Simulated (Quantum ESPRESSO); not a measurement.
**Monolayer InSe: surface electronic structure**

Wanted: the bands by layer, the work function or ionisation potential, and valence spectra of monolayer InSe.

What experiments report for this system:
- Spin–orbit splitting, v1 (±3/2) to v1 (±1/2) splitting at Gamma: 400 meV (micro-ARPES; exfoliated monolayer under graphene; 100 K; Graphene-covered monolayer; splitting between valence subbands, may include more than pure spin-orbit coupling; large uncertainty). “Indirect to direct gap crossover in two-dimensional InSe revealed by ARPES”, 2019, arxiv:1901.06943.

Main program and level: Quantum ESPRESSO 7.5; DFT, PBEsol, plane waves, ultrasoft GBRV pseudopotentials, scalar-relativistic, in the first sound run; inputs show where later runs differ.

Most raw output is cut from this account.

The database entry behind the starting cell differs from later determinations by our own check (c about 1.5 % long), so it need not match the best structure at ambient conditions.

### Step 1. The starting structure

Symmetry: R3m, No. 160, trigonal system. Conventional cell: a = 4.000 Å, b = 4.000 Å, c = 25.320 Å, α = 90.00°, β = 90.00°, γ = 120.00°. Nearest to In lie 3 Se at 2.63 Å and 1 In at 2.82 Å. In has 3 Se at 2.64 Å and 1 In at 2.82 Å nearest. Nearest to Se lie 3 In at 2.63 Å. Se has 3 In at 2.64 Å nearest. Farther neighbours and most contacts between anions are not listed.

### Step 2. The crystal that the slab is cut from

The crystal itself, as given and without relaxation, is the reference for what the surface changes.

Contents of scf.in:

```
&control
  calculation = 'scf'
  prefix = 'pes'
  outdir = './tmp'
  pseudo_dir = './pp'
  tprnfor = .true.
  tstress = .true.
/
&system
  ibrav = 0
  nat = 4
  ntyp = 2
  ecutwfc = 40.0
  ecutrho = 200.0
  occupations = 'smearing'
  nbnd = 23
  smearing = 'fd'
  degauss = 0.00147
/
&electrons
  conv_thr = 2.4e-08
  mixing_beta = 0.5
  electron_maxstep = 120
/
ATOMIC_SPECIES
In 114.8180 in_pbesol_v1.4.uspp.F.UPF
Se 78.9710 se_pbesol_v1.uspp.F.UPF
CELL_PARAMETERS angstrom
 2.000000000 1.154700538 8.440000000
 -2.000000000 1.154700538 8.440000000
 0.000000000 -2.309401077 8.440000000
ATOMIC_POSITIONS crystal
In 0.888600000 0.888600000 0.888600000
In 0.000000000 0.000000000 0.000000000
Se 0.171900000 0.171900000 0.171900000
Se 0.383500000 0.383500000 0.383500000
K_POINTS automatic
8 8 8 0 0 0
```

The run is started by

```sh
$ OMP_NUM_THREADS=1 mpirun -n 4 pw.x -nk 4 -in scf.in > scf.out
```

Elapsed: 77 s, on 4 MPI ranks of Intel Xeon Platinum 8488C (Sapphire Rapids), shared host; 5.1 min of CPU time.

This step gave:

- free energy: -4804.4057 eV
- Fermi energy: 6.336 eV
- pressure: -0.398 GPa
- gap on the k-mesh: 0.3226 eV

At this level the gap is 0.32 eV on the k-mesh of the self-consistent run, which can miss the band edges.

### Step 3. Relaxing the atoms

System of this step: InSe. The cell holds 4 atoms: 2 Se and 2 In. Cell: a = 4.000 Å, b = 4.000 Å, c = 20.358 Å, α = 90.0°, β = 90.0°, γ = 120.0°. It derives from InSe. How the cell was made: sheets cut from a layered crystal; 1 sheet. Regions: L1, 1 atom (1 Se); L2, 1 atom (1 In); L3, 1 atom (1 In); rest, 1 atom (1 Se). Vacuum lies along c.

The cut or typed positions aren't at rest, and spectra shift with geometry, so the relaxation comes first. A dispersion term is on.

Contents of relax.in:

```
&control
  calculation = 'relax'
  prefix = 'pes'
  outdir = './tmp'
  pseudo_dir = './pp'
  tprnfor = .true.
  nstep = 45
  forc_conv_thr = 0.00117
/
&system
  ibrav = 0
  nat = 4
  ntyp = 2
  ecutwfc = 40.0
  ecutrho = 200.0
  occupations = 'smearing'
  nbnd = 27
  smearing = 'fd'
  degauss = 0.00147
  vdw_corr = 'dft-d3'
  dftd3_version = 4
/
&electrons
  conv_thr = 2.4e-08
  mixing_beta = 0.3
  electron_maxstep = 120
  mixing_mode = 'local-TF'
/
&ions
/
ATOMIC_SPECIES
Se 78.9710 se_pbesol_v1.uspp.F.UPF
In 114.8180 in_pbesol_v1.4.uspp.F.UPF
CELL_PARAMETERS angstrom
 4.000000000 0.000000000 0.000000000
 -2.000000000 3.464101615 0.000000000
 0.000000000 0.000000000 20.357712000
ATOMIC_POSITIONS crystal
Se 0.333333333 0.666666667 0.631589247
In 0.666666667 0.333333333 0.569360054
In 0.666666667 0.333333333 0.430805780
Se 0.333333333 0.666666667 0.368410753
K_POINTS automatic
6 6 1 0 0 0
```

The run is started by

```sh
$ OMP_NUM_THREADS=1 mpirun -n 4 pw.x -nk 4 -in relax.in > relax.out
```

Elapsed: 1.9 min, on 4 MPI ranks; 7.7 min of CPU time.

The steps of the relaxation:

| step | energy less that of the first step (eV) | largest force (eV/Å) |
| --- | --- | --- |
| 1 | 0.0000 | 0.3519 |
| 2 | -0.0040 | 0.2356 |
| 3 | -0.0067 | 0.1201 |
| 4 | -0.0084 | 0.1145 |
| 5 | -0.0090 | 0.1090 |
| 6 | -0.0096 | 0.0945 |
| 7 | -0.0103 | 0.0671 |
| 8 | -0.0110 | 0.0216 |

The atoms that moved most (Å):

| atom | dx | dy | dz | length |
| --- | --- | --- | --- | --- |
| In2 | 0.000 | 0.000 | -0.033 | 0.033 |
| In3 | 0.000 | 0.000 | 0.031 | 0.031 |
| Se4 | 0.000 | 0.000 | 0.027 | 0.027 |
| Se1 | 0.000 | 0.000 | -0.025 | 0.025 |

The relaxed structure:

```cif
data_structure
_symmetry_space_group_name_H-M 'P 1'
_symmetry_Int_Tables_number 1
_cell_length_a 4.0000
_cell_length_b 4.0000
_cell_length_c 20.3577
_cell_angle_alpha 90.000
_cell_angle_beta 90.000
_cell_angle_gamma 120.000
_cell_volume 282.08
loop_
_atom_site_label
_atom_site_type_symbol
_atom_site_fract_x
_atom_site_fract_y
_atom_site_fract_z
_atom_site_occupancy
Se1 Se 0.33333 0.66667 0.63037 1
In2 In 0.66667 0.33333 0.56772 1
In3 In 0.66667 0.33333 0.43235 1
Se4 Se 0.33333 0.66667 0.36973 1
```

This step gave:

- free energy: -4805.1565 eV
- Fermi energy: -0.07025 eV
- gap on the k-mesh: 1.607 eV

The relaxation ends 2.7 meV an atom lower, with a largest force of 0.022 eV/Å.

### Step 4. Self-consistent run

The self-consistent run comes first.

Contents of scf.in:

```
&control
  calculation = 'scf'
  prefix = 'pes'
  outdir = './tmp'
  pseudo_dir = './pp'
  tprnfor = .true.
/
&system
  ibrav = 0
  nat = 4
  ntyp = 2
  ecutwfc = 40.0
  ecutrho = 200.0
  occupations = 'smearing'
  nbnd = 27
  smearing = 'fd'
  degauss = 0.00147
/
&electrons
  conv_thr = 2.4e-08
  mixing_beta = 0.3
  electron_maxstep = 120
  mixing_mode = 'local-TF'
/
ATOMIC_SPECIES
Se 78.9710 se_pbesol_v1.uspp.F.UPF
In 114.8180 in_pbesol_v1.4.uspp.F.UPF
CELL_PARAMETERS angstrom
 3.999999720 0.000000000 0.000000000
 -1.999999860 3.464099750 0.000000000
 0.000000000 0.000000000 20.357710560
ATOMIC_POSITIONS crystal
Se 0.333333330 0.666666670 0.630373120
In 0.666666670 0.333333330 0.567715500
In 0.666666670 0.333333330 0.432348150
Se 0.333333330 0.666666670 0.369729060
K_POINTS automatic
6 6 1 0 0 0
```

The run is started by

```sh
$ OMP_NUM_THREADS=1 mpirun -n 4 pw.x -nk 4 -in scf.in > scf.out
```

Wall time 21 s (4 MPI ranks).

Numbers from this step:

```
free energy  : -4804.3582 eV
Fermi energy : -0.07036 eV
```

### Step 5. Planar potential and vacuum level

pp.x writes the bare plus Hartree potential and average.x takes its planar mean, whose flat part in the vacuum is the vacuum level.

Contents of pp.in:

```
&inputpp
  prefix = 'pes'
  outdir = './tmp'
  filplot = 'v.dat'
  plot_num = 11
/
```

Contents of average.in:

```
1
v.dat
1.0
400
3
3.779
```

The run is started by

```sh
$ OMP_NUM_THREADS=1 pp.x -in pp.in > pp.out
$ OMP_NUM_THREADS=1 average.x < average.in > average.out
```

Wall time 3.6 s (1 MPI rank).

This step gave:

| Property | Result |
| --- | --- |
| ionisation potential, upper face | 5.987 eV |
| upper vacuum level less the lowest empty level (Kohn–Sham affinity) | 4.379 eV |
| ionisation potential, lower face | 5.987 eV |

From the valence-band maximum. Planar mean, electrostatic potential against z:

| z (Å) | planar mean, electrostatic potential (eV) |
| --- | --- |
| 0.0 | 5.99 |
| 0.5 | 5.99 |
| 1.0 | 5.99 |
| 1.5 | 5.99 |
| 2.0 | 5.99 |
| 2.5 | 5.99 |
| 3.0 | 5.99 |
| 3.5 | 5.99 |
| 4.0 | 5.98 |
| 4.5 | 5.98 |
| 5.0 | 5.96 |
| 5.5 | 5.89 |
| 6.0 | 5.57 |
| 6.5 | 4.15 |
| 7.0 | -1.87 |
| 7.5 | -9.83 |
| 8.0 | -7.91 |
| 8.5 | -8.55 |
| 9.0 | -8.30 |
| 9.5 | -1.83 |
| 10.0 | 2.88 |
| 10.5 | 2.22 |
| 11.0 | -3.91 |
| 11.5 | -9.12 |
| 12.0 | -7.77 |
| 12.5 | -8.82 |
| 13.0 | -8.53 |
| 13.5 | 0.687 |
| 14.0 | 4.78 |
| 14.5 | 5.72 |
| 15.0 | 5.93 |
| 15.5 | 5.97 |
| 16.0 | 5.98 |
| 16.5 | 5.99 |
| 17.0 | 5.99 |
| 17.5 | 5.99 |
| 18.0 | 5.99 |
| 18.5 | 5.99 |
| 19.0 | 5.99 |
| 19.5 | 5.99 |
| 20.0 | 5.99 |

### Step 6. Bands by layer

The bands are solved at chosen points on the fixed potential, and their plane-wave coefficients give each state's share by layer.

Contents of bands.in:

```
&control
  calculation = 'bands'
  prefix = 'pes'
  outdir = './tmp'
  pseudo_dir = './pp'
  verbosity = 'high'
/
&system
  ibrav = 0
  nat = 4
  ntyp = 2
  ecutwfc = 40.0
  ecutrho = 200.0
  occupations = 'smearing'
  nbnd = 27
  smearing = 'fd'
  degauss = 0.00147
/
&electrons
  conv_thr = 2.4e-08
  mixing_beta = 0.3
  electron_maxstep = 120
  mixing_mode = 'local-TF'
  diago_full_acc = .true.
/
ATOMIC_SPECIES
Se 78.9710 se_pbesol_v1.uspp.F.UPF
In 114.8180 in_pbesol_v1.4.uspp.F.UPF
CELL_PARAMETERS angstrom
 3.999999720 0.000000000 0.000000000
 -1.999999860 3.464099750 0.000000000
 0.000000000 0.000000000 20.357710560
ATOMIC_POSITIONS crystal
Se 0.333333330 0.666666670 0.630373120
In 0.666666670 0.333333330 0.567715500
In 0.666666670 0.333333330 0.432348150
Se 0.333333330 0.666666670 0.369729060
K_POINTS crystal
48
 0.33333333 0.33333333 0.00000000 1
 0.31666667 0.31666667 0.00000000 1
 0.30000000 0.30000000 0.00000000 1
 0.28333333 0.28333333 0.00000000 1
 0.26666667 0.26666667 0.00000000 1
 0.25000000 0.25000000 0.00000000 1
 ! [... 40 more points ...]
 0.36666667 0.26666667 0.00000000 1
 0.35000000 0.30000000 0.00000000 1
```

The run is started by

```sh
$ OMP_NUM_THREADS=1 mpirun -n 4 pw.x -nk 4 -in bands.in > bands.out
```

The job ended after 50 s (4 MPI ranks).

A(k,E), total over k along the path and E. Zero: valence-band maximum.

Ten even steps from '0' (0.07 eV⁻¹) to '9' (5.51 eV⁻¹), each cell a mean:
```
221101232234543234432211233222
100012221121002221123433443111
222221113300000100000011100122
222233431120002221000000000122
122321122102221023432100134321
110000000110001200023444421011
000000000002221000000000000000
000000000000000000000000000000
000000000000000000000000000000
000000112222222222100000000000
000122111358985321122100000000
222100124453135444432233322222
332223543410001332245666643333
222344332000000022221111244222
123542210000000001221222223321
332100001222222210001000001233
000000121000000002100000000000
000012100000000000121000000000
222210000000000000001221112222
111122222211111122221111111111
111100000001110000001122222111
000000000000000000000000000000
```
Columns: k along the path (Å⁻¹) from 0 to 2.48; rows upwards: E (eV) from -6.51 to 5.17.

A(k,E), top over k along the path and E. Zero: valence-band maximum.

Values in eV⁻¹, 12 rows by 16 columns, each cell a mean:
```
0.28 0.21 0.20 0.50 0.42 0.42 0.49 0.48 0.49 0.67 0.63 0.55 0.49 0.72 0.44 0.29
0.30 0.30 0.33 0.34 0.52 0.35 0.08 0.16 0.36 0.12 0.10 0.19 0.27 0.15 0.20 0.29
0.36 0.40 0.40 0.36 0.37 0.33 0.40 0.36 0.39 0.56 0.54 0.45 0.40 0.50 0.46 0.37
0.05 0.04 0.03 0.04 0.06 0.27 0.40 0.37 0.12 0.06 0.10 0.20 0.26 0.11 0.05 0.05
0.02 0.03 0.03 0.05 0.07 0.10 0.14 0.12 0.08 0.06 0.05 0.04 0.04 0.03 0.03 0.02
0.06 0.12 0.28 0.33 0.46 0.98 1.68 1.32 0.70 0.42 0.33 0.17 0.08 0.07 0.06 0.06
0.63 0.56 0.41 0.75 1.08 1.05 0.41 0.76 1.09 0.90 0.90 1.05 1.11 0.78 0.63 0.63
0.43 0.72 1.07 0.82 0.51 0.12 0.07 0.08 0.31 0.64 0.48 0.45 0.52 0.82 0.73 0.44
0.70 0.47 0.18 0.20 0.35 0.34 0.33 0.34 0.35 0.29 0.28 0.23 0.16 0.19 0.43 0.70
0.16 0.21 0.37 0.32 0.08 0.04 0.04 0.04 0.05 0.21 0.37 0.17 0.08 0.08 0.12 0.16
0.50 0.45 0.29 0.22 0.17 0.15 0.13 0.14 0.16 0.19 0.26 0.42 0.45 0.46 0.49 0.50
0.13 0.11 0.06 0.04 0.03 0.04 0.05 0.05 0.04 0.03 0.05 0.15 0.23 0.22 0.17 0.13
```
Columns: k along the path (Å⁻¹) from 0 to 2.48; rows upwards: E (eV) from -6.51 to 5.17.

A(k,E), middle over k along the path and E. Zero: valence-band maximum.

Ten even steps from '0' (0.02 eV⁻¹) to '9' (1.05 eV⁻¹), each cell a mean:
```
332111354469996457764434674334
222234531351114432245655577432
666653226510000110000122111466
444568862110001242100000001344
467753222101110025743111258764
431000000110001100145677742234
000000000001110000000000000000
000000000000000000000000000000
000000000000000000000000000000
000001222222222222210000000000
001343211112322111234200000000
555210011110001111111355555555
432112221100000111122344432344
233223111000000011111111133332
012443200000000000222344433210
222000001222222210011110001222
000000111000000001100000000000
000001000000000000010000000000
111100000000000000001110011111
222345566655455666543211111122
222211111223332211112333333322
000000000000000000000000000000
```
Columns: k along the path (Å⁻¹) from 0 to 2.48; rows upwards: E (eV) from -6.51 to 5.17.

Peaks of A(k,E) at the labelled points: for each region the eleven nearest the zero at most, each over 6 % of that point's highest, and the highest may be left out; weight and spread sum the levels within three half widths or 0.3 eV, so near peaks share levels. Peaks of the spectral function, the first 40 of 73 rows:

| point | weight on | E (eV) | A (1/eV) | weight near the peak | rms spread of levels (eV) |
| --- | --- | --- | --- | --- | --- |
| K | total | -5.53 | 2.221 | 1 | 0 |
| K | total | -4.73 | 2.244 | 1 | 0 |
| K | total | -3.21 | 2.547 | 2 | 0.173 |
| K | total | -2.89 | 2.559 | 2 | 0.173 |
| K | total | -1.79 | 2.48 | 1 | 0 |
| K | total | -1.25 | 3.359 | 2 | 0.087 |
| K | total | 2.51 | 2.254 | 1 | 0 |
| K | total | 3.23 | 2.31 | 1 | 0 |
| K | total | 4.05 | 2.272 | 1 | 0 |
| K | total | 5.05 | 2.217 | 1 | 0 |
| K | top | -5.53 | 0.728 | 0.323 | 0 |
| K | top | -4.73 | 0.984 | 0.443 | 0 |
| K | top | -3.21 | 1.046 | 0.857 | 0.173 |
| K | top | -2.89 | 1.131 | 0.857 | 0.173 |
| K | top | -1.79 | 0.92 | 0.371 | 0 |
| K | top | -1.29 | 1.219 | 0.665 | 0.084 |
| K | top | 2.51 | 0.479 | 0.206 | 0 |
| K | top | 3.23 | 0.731 | 0.324 | 0 |
| K | top | 4.05 | 0.488 | 0.207 | 0 |
| K | top | 5.05 | 0.706 | 0.32 | 0 |
| K | middle | -5.53 | 0.701 | 0.324 | 0 |
| K | middle | -4.73 | 0.242 | 0.099 | 0 |
| K | middle | -3.21 | 0.398 | 0.254 | 0.165 |
| K | middle | -2.89 | 0.272 | 0.254 | 0.165 |
| K | middle | -1.79 | 0.575 | 0.23 | 0 |
| K | middle | -1.13 | 1.245 | 0.641 | 0.068 |
| K | middle | 2.51 | 1.246 | 0.566 | 0 |
| K | middle | 3.23 | 0.786 | 0.324 | 0 |
| K | middle | 4.05 | 1.272 | 0.576 | 0 |
| K | middle | 5.05 | 0.71 | 0.316 | 0 |
| Γ | total | -5.47 | 2.143 | 1 | 0 |
| Γ | total | -3.07 | 2.166 | 1 | 0 |
| Γ | total | -0.45 | 8.21 | 5 | 0.153 |
| Γ | total | 1.61 | 2.239 | 1 | 0 |
| Γ | total | 2.77 | 2.218 | 1 | 0 |
| Γ | total | 5.03 | 4.61 | 2 | 0 |
| Γ | top | -5.47 | 0.392 | 0.181 | 0 |
| Γ | top | -3.07 | 0.824 | 0.38 | 0 |
| Γ | top | -0.45 | 3.871 | 2.284 | 0.143 |
| Γ | top | 1.61 | 0.957 | 0.428 | 0 |

States with weight above 0.08 nearest the zero at K of the zone, within the window kept, -5.7 to 5.2 eV (levels that the program groups as degenerate share a row):

| E (eV) | weight, total | weight, top | weight, middle |
| --- | --- | --- | --- |
| -4.73 | 1.00 | 0.44 | 0.10 |
| -3.22 | 1.00 | 0.41 | 0.16 |
| -2.87 | 1.00 | 0.45 | 0.09 |
| -1.80 | 1.00 | 0.37 | 0.23 |
| -1.30 | 1.00 | 0.43 | 0.12 |
| -1.13 | 1.00 | 0.23 | 0.52 |
| 2.52 | 1.00 | 0.21 | 0.57 |
| 3.23 | 1.00 | 0.32 | 0.32 |
| 4.05 | 1.00 | 0.21 | 0.58 |
| 5.05 | 1.00 | 0.32 | 0.32 |

States with weight above 0.08 nearest the zero at Γ of the zone, within the window kept, -5.7 to 5.2 eV (levels that the program groups as degenerate share a row):

| E (eV) | weight, total | weight, top | weight, middle |
| --- | --- | --- | --- |
| -5.47 | 1.00 | 0.18 | 0.61 |
| -3.06 | 1.00 | 0.38 | 0.21 |
| -0.49 | 2.00 | 0.91 | 0.10 |
| -0.41 | 2.00 | 0.99 | 0.07 |
| -0.08 | 1.00 | 0.38 | 0.23 |
| 1.61 | 1.00 | 0.43 | 0.12 |
| 2.77 | 1.00 | 0.43 | 0.14 |
| 5.04 | 2.00 | 0.55 | 0.83 |

States with weight above 0.08 nearest the zero at M of the zone, within the window kept, -5.7 to 5.2 eV (levels that the program groups as degenerate share a row):

| E (eV) | weight, total | weight, top | weight, middle |
| --- | --- | --- | --- |
| -4.92 | 1.00 | 0.44 | 0.10 |
| -2.59 | 1.00 | 0.30 | 0.36 |
| -1.58 | 1.00 | 0.44 | 0.10 |
| -1.58 | 1.00 | 0.42 | 0.14 |
| -1.39 | 1.00 | 0.47 | 0.06 |
| -0.98 | 1.00 | 0.28 | 0.42 |
| 2.27 | 1.00 | 0.29 | 0.40 |
| 2.36 | 1.00 | 0.38 | 0.21 |
| 4.18 | 1.00 | 0.34 | 0.28 |
| 4.50 | 1.00 | 0.36 | 0.27 |

### Step 7. With spin–orbit coupling: self-consistent run

This step: DFT, PBEsol, plane waves, norm-conserving PseudoDojo pseudopotentials, with spin-orbit coupling (Quantum ESPRESSO 7.5).

Spin–orbit coupling splits and shifts levels of heavy atoms, so the bands are solved again with spinors.

Changes to scf.in since step 4:

```diff
@@ -11,8 +11,10 @@
   ntyp = 2
-  ecutwfc = 40.0
-  ecutrho = 200.0
+  ecutwfc = 86.0
+  ecutrho = 344.0
   occupations = 'smearing'
-  nbnd = 27
+  nbnd = 74
   smearing = 'fd'
   degauss = 0.00147
+  noncolin = .true.
+  lspinorb = .true.
 /
@@ -25,4 +27,4 @@
 ATOMIC_SPECIES
-Se 78.9710 se_pbesol_v1.uspp.F.UPF
-In 114.8180 in_pbesol_v1.4.uspp.F.UPF
+Se 78.9710 Se.upf
+In 114.8180 In.upf
 CELL_PARAMETERS angstrom
```

The run is started by

```sh
$ OMP_NUM_THREADS=1 mpirun -n 4 pw.x -nk 4 -in scf.in > scf.out
```

Run time: 3.1 min. Hardware: 4 MPI ranks; 12 min of CPU time.

Numbers from this step:

| Quantity | Value |
| --- | --- |
| free energy | -10198.1729 eV |
| Fermi energy | 0.1661 eV |
| gap on the k-mesh | 1.602 eV |

[end of part 1 of 2]

[Logs are printed without paths, hosts, clocks, repeated set-up lines and the standing remarks that a program may print on its own settings, such as how far it seeks lower states.]

[Hosts, paths, dates, database ids (printed as entryN), source tags and the programs' standing remarks are cut or masked in the printed files.]

[Maps of the electrostatic potential energy from the unnamed code leave out the sawtooth potential of an applied field or a dipole correction, so their vacuum need not be flat; work functions include it.]
